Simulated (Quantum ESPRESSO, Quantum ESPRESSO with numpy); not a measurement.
## AgI: hole mobility, acoustic against temperature, fitted and tested on a withheld row

The database entry behind the starting cell differs from later determinations by our own check (about 0.3 % short), so it need not match the best structure at ambient conditions.

System: AgI, 1 Ag and 1 I in the cell, space group F-43m. Cell as run: a = 4.577, b = 4.577, c = 4.577 Å, angles 60.0, 60.0, 60.0°, 2 atoms. From the study “AgI: polar coupling, polarons and model mobilities”.

Method: DFT PBE, scalar-relativistic, plane waves, PseudoDojo norm-conserving pseudopotentials, table sr-pbe-0.4.1-standard (Quantum ESPRESSO 7.5). Settings shared by all rows: cutoff 82 Ry, fixed occupations. The continuum model cannot tell whether a carrier traps itself on a few atoms, as holes do in many halides and oxides. Two models stand side by side: the polaron model dresses the carrier and counts polar modes alone, while the relaxation-time model keeps the bare mass and adds acoustic and impurity scattering, so their mobilities need not agree. Hellwarth's formula also reads low where kT is well under the phonon energy, by about 3kT/2ħω. These are closed-form models on parabolic, isotropic bands, good for trends.

Models at n = N_ionised = 1e16 cm^-3; no intervalley or optical deformation scattering.

Results; the value marked ? is withheld:

```tsv
temperature (K)	hole mobility, acoustic (cm²/Vs)
100	951.0
150	518.0
200	336.0
300	?
400	119.0
500	85.1
700	51.3
```

Q: Fit the rows given and predict the hole mobility, acoustic at temperature = 300 K.

**Law.** Phonon-limited mobilities often follow a power of the temperature over a limited range, a straight line of ln μ against ln T. Only rows from 200 K up are used. In symbols, ln μ = c0 + c1 ln T, with hole mobility, acoustic in cm²/Vs.

**Fit.** Least squares on 4 rows: the means are 6.01388 for ln T and 4.74442 for ln μ; the sums about the means are Sxx = 0.841449 and Sxy = -1.26209. So c1 = Sxy/Sxx = -1.4999 and c0 = 4.74442 − c1 × 6.01388 = 13.765.

```tsv
temperature (K)	ln T	ln μ	computed	fit	computed − fit
200	5.2983	5.8171	336.0	336.33	-0.33
400	5.9915	4.7791	119.0	118.91	0.09
500	6.2146	4.4438	85.1	85.09	0.01
700	6.5511	3.9377	51.3	51.37	-0.07
```

The exponent is c1 = -1.5, so μ goes as T^-1.5 over this range. This recovers the T^(−3/2) law that the deformation-potential formula has built in.

**Prediction.** At temperature = 300 K, ln T = 5.7038, the fit gives ln μ = 5.2099, so the law predicts 183.07 cm²/Vs. The computed value is 183.0 cm²/Vs, within one unit of its last digit of the prediction. The row lies between fitted rows, so this is an interpolation.

Wall times in the study that this comes from, which may hold more runs than are used here (PBE, AgI, 2 atoms, cutoff 82 Ry), on shared hosts:

| program | run | k-mesh | dense mesh | hardware | runs | wall time |
| --- | --- | --- | --- | --- | --- | --- |
| Quantum ESPRESSO's pw.x | SCF | 6×6×6 | – | 4 MPI ranks of Arm Neoverse V2 | 5 | 6.2 to 15 s each |
| Quantum ESPRESSO's pw.x | SCF | 8×8×8 | – | 4 MPI ranks of Arm Neoverse V2 | 1 | 14 s |
| Quantum ESPRESSO's pw.x | states at fixed density | 18×18×18 | 18×18×18 | 4 MPI ranks of Arm Neoverse V2 | 1 | 45 s |
| Quantum ESPRESSO's pw.x | bands at fixed density | – | – | 4 MPI ranks of Arm Neoverse V2 | 7 | 1.5 to 24 s each |
| Quantum ESPRESSO's pw.x | relaxation of atoms | 6×6×6 | – | 4 MPI ranks of Arm Neoverse V2 | 2 | 61 to 79 s each |
| Quantum ESPRESSO's ph.x | phonons by linear response | 8×8×8 | – | 4 MPI ranks of Arm Neoverse V2 | 1 | 6.2 min |
| Quantum ESPRESSO's dynmat.x | zone-centre modes, IR and Raman | 8×8×8 | – | 1 thread of Arm Neoverse V2 | 2 | 0.47 to 0.48 s each |

Each time is that of one step. Some steps read the files of earlier runs, which need not all be listed here.

[Launcher and loader lines and one remark on files are left out of these logs.]

[Logs are printed without paths, hosts, clocks, repeated set-up lines and the standing remarks that a program may print on its own settings, such as how far it seeks lower states.]

[Hosts, paths, dates, database ids (printed as entryN), source tags and the programs' standing remarks are cut or masked in the printed files.]
